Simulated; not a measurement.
# ZnS (F-43m): Si_S, q = 0, part 2 of 2

One charge state (0) of a substitutional impurity in ZnS (F-43m), run in a cell of 54 host atoms with 1 S taken out and 1 Si put in.

Plane-wave PAW DFT, r2SCAN; relaxation and single points of a defect supercell.

So far: The structure; Relaxing the atoms, r2SCAN.

**3. Levels and charges at this geometry**

Level of this step: plane-wave PAW DFT, r2SCAN; single point of a neutral defect supercell on the structure relaxed with r2SCAN; PAW set soft_1.

Defect states can disperse in a cell of this size, so the energy is taken again at a 2×2×2 shifted mesh, on the relaxed structure. This run also reports how far each state near the gap is spread, and the spin density at the nuclei.

The sampling is now a 2×2×2 shifted mesh.

q0_M2.point/input.yaml

```yaml
crystal:
  checkpoint: "../q0_M2.relax.run"
  host: checkpoint
basis:
  ecutwfc: 500
  xc_grid: 2
hamiltonian:
  xc: r2scan
  pseudopotentials: { kind: paw, paw: { folder: soft_1 } }
kpoints:
  mp_grid: { grid: [2, 2, 2], shift: [0.5, 0.5, 0.5] }
magnetization:
  spin_polarized: true
  initial_magnetization: 2
  spin_locking: { lock_magnetization: hard }
scf:
  occupations: { method: fermi_dirac, width: 0.01 }
  max_iter: 100
output:
  forces: true
  eigenvalues: true
  charged_corrections:
    epsilon: 6.09
    static_epsilon: 9.21
    defect_position: [0.25, 0.583333, 0.583333]
  eigenstates: { localisation: true }
  populations: true
  efg: {}
  band_densities: [{ bands: [v1, v1] }, { bands: [c1, c1] }]
  write_density: true
  write_potential: true
  volumetric_format: npy
checkpoint:
  read: "../q0_M2.relax.run"
  write: "../q0_M2.point.run"
  compress: false
  write_wavefunctions: false
  write_every: 100000
```

Run with:

```bash
$ dft run input.yaml --threads 4 --pin off --max-ram 15073MiB --backend cpu --events-out ev --progress --plain --runs-dir out
```

Numbers of over 12 decimals in the logs are rounded to 6 here.

Output:

```text
[...]
crystal.checkpoint: the structure is that of <dir>, a `relax` run, at its step 6: its result, under r2scan at a charge of 0 e; 54 atoms read, 0 with a starting moment; crystal.structure_sha256 for this input is
[...]
Crystal: 54 atoms, lattice volume = 1057.178 Å³
Basis set: ecut = 500 eV, 26813 PW (Γ), exchange–correlation on 180×180×180 points (8 copies of the dense FFT grid, shifted against one another)
Bands: 297, of which v1, the nominal top of the filled ones, is band 242 counted from 1 (241 counted from 0)
Symmetry: 1 space group operations
[...]
k-points: 4 of 8 (time reversal used)
[...]
Stability of the state it starts from, as read at its close in the collinear treatment: not read, because the mixer in use, unlike msr1, does not test its closes by its own steps (another_mixer); its run was given moments
Starting moments: Σ|m| = 2 μB on 54 of 54 sites; this step starts from the density that it was given
[...]
SCF iter  14: F=-114031.480383 eV  HF=-114031.480383 eV  |F-HF|=1.50e-9  |Δ(HF+E_count)|=   1.19e-9  Δρ=4.01e-7 (↑3.61e-7 ↓4.01e-7)  dr2=6.67e-9  dr2_τ=2.41e-11  dr2_m=2.13e-10  M=2.000 μB ∫|m|=2.137 μB  ethr=4.12e-12  ⟨swp⟩=8.0  Hψ=15558  notcnv=0
SCF 1 converged in 14 iterations: F = -114031.480383 eV  dr2 = 6.67e-9
[...]
this state was not tested for a lower state beside it, because the mixer in use, unlike msr1, does not test its closes by its own steps (another_mixer; see scf.mixing.algorithm and scf.lower_state_search)
SCF converged after 14 iterations
Magnetization: 2.0000 μB (243.0000 up, 241.0000 down)
Absolute magnetization: 2.1453 μB (∫|ρ↑−ρ↓|, with the PAW one-centre terms)
[...]
Per-site moments (μB) at R_I (Å): [(-2.3650529670748836e-5, 0.958750), (0.00136569, 0.958015), (-0.000188204, 0.958223), [... 51 left out ...]
Free energy (F): -114031.480383 eV
[...]
Internal energy: -114031.480383 eV  (E = F + TS)
E sigma→0 (E₀):  -114031.480383 eV
Fermi energy:    6.471113 (↑ 7.474943, ↓ 6.471113) eV
[...]
--- Forces (eV/Å), atoms counted from 1 ---
  atom   1  Zn     0.02673323     0.02363111     0.02435232
  atom   2  S     -0.01782489    -0.02036891    -0.02152515
  [... 3 atoms left out ...]
  atom   6  S     -0.02333576    -0.04816905     0.00529344
  [... 3 atoms left out ...]
  atom  10  Si    -0.06704211    -0.04160039    -0.00720089
  [... 3 atoms left out ...]
  atom  14  S     -0.02452364     0.00358834    -0.04278508
  [... 2 atoms left out ...]
  atom  17  Zn     0.11050533    -0.01856739    -0.01462379
  [... 4 atoms left out ...]
  atom  22  S     -0.00292260    -0.04382372    -0.01894161
  [... 6 atoms left out ...]
  atom  29  Zn    -0.02189812     0.08292300    -0.00830669
  [... 3 atoms left out ...]
  atom  33  Zn    -0.00868440     0.00196273     0.05725342
  [... 1 atom left out ...]
  atom  35  Zn     0.08694387     0.06371404     0.04393343
  [... 12 atoms left out ...]
  atom  48  S     -0.04873758    -0.02120219     0.00113938
  [... 3 atoms left out ...]
  atom  52  S     -0.04646013     0.00135640    -0.01959977
  [... 2 atoms left out ...]
  max |Σ_I F_I| component: 4.07e-4 eV/Å
--- PAW observables at the nuclei: V_zz in 10²¹ V/m², potentials from the cell's mean, atoms counted from 1 ---
  [... 10 lines on atoms farther from the defect left out ...]
  atom   6  S  V_zz =    +0.988181   η = 0.4095   by run symmetry: allowed
            electrostatic potential = -1632.615264 V   contact ρ = 19866.107762 e/Å³   contact ρ_s (e/Å³): all electrons +0.426905, valence +0.408482
  [... 6 lines on atoms farther from the defect left out ...]
  atom  10  Si V_zz =    -9.690904   η = 0.0116   by run symmetry: allowed
[...]
atom  14  S  V_zz =    +0.943510   η = 0.4453   by run symmetry: allowed
[...]
atom  17  Zn V_zz =    -2.390398   η = 0.9930   by run symmetry: allowed
[...]
atom  22  S  V_zz =    +0.943673   η = 0.5112   by run symmetry: allowed
[...]
atom  29  Zn V_zz =    -2.271388   η = 0.6341   by run symmetry: allowed
[...]
atom  33  Zn V_zz =    -2.164628   η = 0.2437   by run symmetry: allowed
[...]
atom  35  Zn V_zz =    -6.118346   η = 0.0752   by run symmetry: allowed
[...]
atom  48  S  V_zz =    +0.999572   η = 0.4537   by run symmetry: allowed
[...]
atom  52  S  V_zz =    +0.982633   η = 0.4841   by run symmetry: allowed
[...]
--- Band table (eV; the first three rows and the last of 8) ---
[...]
[... further k-points left out ...]
--- Löwdin populations: 54 sites ---
  site symbol       q [e]    m [muB]
     0     Zn     10.6754    -0.0000
     1      S      7.1347     0.0015
  [... 3 atoms left out ...]
     5      S      7.1119     0.0619
  [... 3 atoms left out ...]
     9     Si      5.2276     1.3031
  [... 3 atoms left out ...]
    13      S      7.1123     0.0612
  [... 2 atoms left out ...]
    16     Zn     10.6922     0.0261
  [... 4 atoms left out ...]
    21      S      7.1125     0.0608
  [... 6 atoms left out ...]
    28     Zn     10.6929     0.0245
  [... 3 atoms left out ...]
    32     Zn     10.6936     0.0227
  [... 1 atom left out ...]
    34     Zn     10.6943    -0.0044
  [... 12 atoms left out ...]
    47      S      7.1119     0.0617
  [... 3 atoms left out ...]
    51      S      7.1121     0.0614
  [... 2 atoms left out ...]
  spilling = 0.010726 (of n_electrons = 484.000000)
--- Band densities, each state counted as filled ---
  window                                       electrons  max residual (eV)  cut levels
  bands: [v1, v1]                    1.000000 + 1.000000             4.0e-4           0
  bands: [c1, c1]                    1.000000 + 1.000000             3.6e-4           0
```

Run time: 10 min. Hardware: 4 threads of Arm Neoverse V1, shared host; peak memory 8.1 GiB.

Under r2SCAN at a 2×2×2 shifted mesh the largest force component on this structure is 0.11 eV/Å, so it isn't at rest in these settings.

States next to the filling edge at the first k-point, on the run's own zero (eigenstates.tsv). The participation number counts the atoms that a state is spread over, of 54; bands count from 0.

```
spin  band  energy (eV)  occupation  participation  largest share on  share
down   235        4.962        1.00           39.4               S38   0.04
down   236        5.042        1.00           36.5               S12   0.05
down   237        5.044        1.00           36.4               S38   0.05
down   238        5.410        1.00           35.3               S32   0.05
down   239        5.412        1.00           35.3               S32   0.05
down   240        6.230        1.00            6.0              Si10   0.34
down   241        7.135        0.00            5.6              Si10   0.36
down   242        7.137        0.00            5.7              Si10   0.36
down   243        8.808        0.00           50.9               Zn1   0.03
down   244        9.483        0.00           49.3              Zn11   0.03
down   245        9.663        0.00           44.6               Zn7   0.04
  up   237        5.014        1.00           36.1               S36   0.05
  up   238        5.355        1.00           33.8               S32   0.05
  up   239        5.355        1.00           33.7               S54   0.05
  up   240        6.045        1.00            6.6              Si10   0.33
  up   241        6.104        1.00            7.5              Si10   0.30
  up   242        6.119        1.00            7.3              Si10   0.31
  up   243        8.791        0.00           51.2               Zn1   0.03
  up   244        9.474        0.00           50.1              Zn11   0.03
  up   245        9.647        0.00           46.0               Zn7   0.04
  up   246        9.768        0.00           50.1              Zn53   0.03
  up   247        9.772        0.00           50.2              Zn17   0.03
```

Under r2SCAN at the first k-point of a 2×2×2 shifted mesh, the highest filled state is spin down, spread over 6 of 54 atoms, and the lowest empty one, 0.91 eV above it, is spin down, spread over 6 of 54 atoms.

Löwdin populations of the atoms near the centre, and their excess over far atoms of the same element, which can also hold differences between inequivalent host sites (the log counts sites from 0):

```
atom  distance from the centre (Å)  electrons  excess
Si10                          0.09      5.228       -
Zn35                          2.37     10.694   0.020
Zn29                          2.40     10.693   0.019
Zn33                          2.40     10.694   0.019
Zn17                          2.40     10.692   0.018
  S6                          3.79      7.112  -0.023
 S48                          3.80      7.112  -0.023
 S52                          3.80      7.112  -0.022
```

The largest moments in the atoms' spheres: Si10 0.36, Zn17 0.06, Zn29 0.06, Zn33 0.06, S6 0.04, S48 0.04 μB.

Contact couplings A = (2/3) μ0 ge μB gN μN ρs / (2S h), for each element's most abundant magnetic isotope:

```
atom  isotope  distance from the centre (Å)  contact spin density (e/Å³)  A (MHz)
Zn17     67Zn                          2.40                         2.62     54.3
Zn29     67Zn                          2.40                         2.51     52.1
Zn33     67Zn                          2.40                         2.35     48.9
Si10     29Si                          0.09                        0.568    -37.4
Zn35     67Zn                          2.37                       -0.914    -19.0
  S6      33S                          3.79                        0.427     10.9
 S14      33S                          3.81                        0.425     10.8
 S48      33S                          3.80                        0.418     10.6
 S26      33S                          3.81                        0.413     10.5
 S52      33S                          3.80                        0.413     10.5
```

Spin density in the ac plane at fractional y = 0.583, through the centre, with atoms of S and Si within 0.45 Å of it.

Values in e/Å³, 13 rows by 16 columns, each cell a mean:
```
0.00 0.00 0.00 0.00 0.00 0.00 0.00 0.00 0.00 0.00 0.00 0.00 0.00 0.01 0.01 0.00
0.01 0.00 0.00 0.00 0.00 0.00 0.00 0.00 0.00 0.00 0.00 0.00 0.00 0.00 0.01 0.03
0.00 0.00 0.00 0.00 0.00 0.00 0.00 0.00 0.00 0.00 0.00 0.00 0.00 0.00 0.00 0.00
0.01 0.04 0.05 0.02 0.00 0.00 0.00 0.00 0.00 0.00 0.00 0.00 0.00 0.00 0.00 0.00
0.01 0.05 0.11 0.08 0.02 0.00 0.00 0.00 0.01 0.00 0.00 0.00 0.00 0.00 0.00 0.00
0.00 0.01 0.03 0.02 0.03 0.06 0.02 0.00 0.01 0.00 0.01 0.00 0.00 0.01 0.01 0.01
0.00 0.00 0.00 0.00 0.06 0.11 0.04 0.01 0.00 0.00 0.00 0.00 0.00 0.00 0.00 0.00
0.00 0.00 0.00 0.00 0.02 0.04 0.03 0.00 0.00 0.00 0.00 0.00 0.00 0.00 0.00 0.00
0.00 0.00 0.00 0.00 0.00 0.01 0.01 0.00 0.01 0.01 0.00 0.00 0.00 0.00 0.00 0.00
0.00 0.00 0.00 0.00 0.00 0.00 0.00 0.00 0.02 0.01 0.00 0.00 0.00 0.00 0.00 0.00
0.00 0.00 0.00 0.01 0.01 0.00 0.00 0.00 0.00 0.00 0.02 0.01 0.00 0.00 0.00 0.00
0.00 0.00 0.00 0.00 0.00 0.00 0.00 0.00 0.00 0.00 0.01 0.01 0.00 0.00 0.00 0.00
0.00 0.00 0.00 0.00 0.00 0.00 0.00 0.00 0.00 0.00 0.00 0.00 0.01 0.01 0.01 0.00
```
Columns run along a (11.4 Å), rows up along c (11.4 Å). Atoms in or near the plane, at fractional coordinates: S at (0.25, 0.25), Si at (0.25, 0.59), S at (0.25, 0.92), S at (0.58, 0.25), S at (0.59, 0.58), S at (0.59, 0.92), S at (0.92, 0.25), S at (0.92, 0.58), S at (0.92, 0.92).

Electrostatic potential energy in the ac plane at fractional y = 0.583, through the centre, with atoms of S and Si within 0.45 Å of it. With pseudopotentials it is smooth inside the atoms' cores, unlike the true potential.

Values in eV, 13 rows by 16 columns, each cell a mean:
```
  3   4   1 -30 -24   1   3   5 -22 -27  -5   3   5 -10 -30 -14
  2  10   9 -10 -28  -9   9  10  -2 -25 -21   7  10   5 -21 -29
  6  10  11  10   5   5   9  11  10   6   3   8  10  10   8   2
 -8   6   8   7   7  -6   0   8   8   7  -3  -5   7   9   8   0
 -4   2   1 -19 -11   1   0   5 -15 -18  -1  -3   4  -7 -19  -3
  4   9   6 -15 -18 -10   8   9 -10 -30 -22   7   9  -3 -29 -28
  5  10  11   7  -4  -1   8  11   9  -1  -4   8  11  10   1  -8
 -1   8  10  10   6  -1   6  10  10   8  -1   1   9  10   9   3
-10   0   4  -6   1  -9  -7   6  -6  -4   0  -9   4  -1  -6   2
  5   7   1 -31 -28  -1   5   6 -21 -30 -13   6   7  -9 -31 -22
  4  10  10  -4 -21  -4   9  10   5 -15 -13   7  10   8 -10 -20
  4   9  10  10   6   3   8  10  10   8   3   6  10  10   9   5
-12   0   6   3   5  -7  -5   7   4   5  -2 -10   5   6   5   3
```
Columns run along a (11.4 Å; values clipped at the 3rd and 97th percentile), rows up along c (11.4 Å). Atoms in or near the plane, at fractional coordinates: S at (0.25, 0.25), Si at (0.25, 0.59), S at (0.25, 0.92), S at (0.58, 0.25), S at (0.59, 0.58), S at (0.59, 0.92), S at (0.92, 0.25), S at (0.92, 0.58), S at (0.92, 0.92).

Valence density in the ac plane at fractional y = 0.583, through the centre, with atoms of S and Si within 0.45 Å of it. It is the smooth field of the valence electrons, not physical close to the nuclei.

Ten even steps from '_' (0.0 e/Å³) to '@' (1.1 e/Å³), each cell a mean:
```
::::::::--##@@@@@@##==::::::::==%%@@@@%%**--::::::--++@@@@@@%%==
==......::++@@++--%%##--......--##@@==++@@++::......==@@##==##%%
++::______::++%%##%%@@==..____..--####**@@##--..____..++%%**##@@
++::________..==##@@##==..________::++%%@@**--..______..--##@@%%
--..__________..::--==::..__________..--====::..________..::====
::..____________..::::::..____________..::::::..____________..::
++--::..____......::--++--..............::====::..............--
++++--::::::::::------++++--::--==++==----==++==::::--====------
----::::::--::::--====----::::==%%@@@@@@**--::::::--**@@@@@@##==
--........----....::--::......::##@@==++@@**::....::++@@##==%%%%
++..______..::::....::::..____..--##%%**@@##--..____::++%%**##@@
++::________..::------::..________::++%%@@##--..______..==##@@@@
--..__________..::----::..__________..--==--::..________..::====
::..____________..::::::..____________..::--::..____________..::
++==::............::==++--..............::====::..............--
++++--::::--====--::==**++--::--==++==--::==++==::::--======----
----::::==##@@@@%%**--------::==%%@@@@%%++--::::::--**@@@@@@##==
--......::**@@++++@@**::......--%%@@==**@@++::....::==@@##==%%%%
++..____..--##%%++%%%%--..____..--####**@@##::______..++%%**##@@
++::________::++%%@@##--..________::**%%@@**::..______..==##@@%%
--..__________..--====::..__________..--==--::__________..::====
::..____________..::::::..____________..::::::..____________..::
====::............::--==--..............::====::..............--
==++==::::==++++==----++++--::--==++==--::==++==::::--======::::
```
Columns run along a (11.4 Å), rows up along c (11.4 Å). Atoms in or near the plane, at fractional coordinates: S at (0.25, 0.25), Si at (0.25, 0.59), S at (0.25, 0.92), S at (0.58, 0.25), S at (0.59, 0.58), S at (0.59, 0.92), S at (0.92, 0.25), S at (0.92, 0.58), S at (0.92, 0.92).

From the caveats of place-levels on the r2SCAN run of this state at a 2×2×2 shifted mesh, each cut to its opening words:

- charge 0 (2 μB): its displacements don't fall off away from the defect: farther atoms stand 0.011 Å off the host's places
- charge 0 (2 μB): flagged: stability check not made

**4. Results**

```
charge                                                                 : 0
total moment                                                           : 2.00 μB, locked in the input
energy gained in the first finished relaxation of this state as set up : 0.65 eV, from the randomly displaced start
largest displacement from the ideal sites                              : 0.10 Å
neighbours of Si10                                                     : Zn 2.29, Zn 2.42, Zn 2.43, Zn 2.44, S 3.79, S 3.79, S 3.80, S 3.80, S 3.80, S 3.80, S 3.81, S 3.81, S 3.81 Å
move of Si10 off its site                                              : 0.09 Å
highest filled state at the first k-point                              : spin down, spread over 6 of 54 atoms
lowest empty state at the first k-point                                : 0.91 eV above it, spin down, spread over 6 of 54 atoms
largest contact hyperfine coupling                                     : 54 MHz (67Zn, Zn17)
```

**Reading.** At charge 0 the cell relaxes by 0.65 eV from its start (a figure that depends in part on that start) in its first finished relaxation; after the last one (r2SCAN) atoms stand up to 0.10 Å from the ideal sites; at the first k-point the highest filled state is spread over 6 of 54 atoms and the lowest empty one lies 0.91 eV above it. place-levels (r2SCAN) holds charge 0 at 2 μB (lowest) and 0 μB (0.28 eV over the lowest), and puts (+1/0) at 0.66 eV and (0/−1) at 1.31 eV above the valence top, with a gap of 2.70 eV. The energy fell by 0.650 eV from the randomly displaced start; against the sites as typed, Zn33 ends farthest off, by 0.10 Å, once the mean shift is taken out. Keep in mind: r2SCAN makes the gap too small and tends to spread out bound carriers; force components of up to 0.11 eV/Å remain in a run at the final settings.

[Logs are printed without paths, hosts, clocks, repeated set-up lines and the standing remarks that a program may print on its own settings, such as how far it seeks lower states.]

[Hosts, paths, dates, database ids (printed as entryN), source tags and the programs' standing remarks are cut or masked in the printed files.]

[A defect's name tells the site on which it was built; relaxed atoms can leave that site.]

[For some hosts the program warned that the k-mesh of the response run may be too coarse for force constants and the static dielectric constant; such warnings are not shown here.]
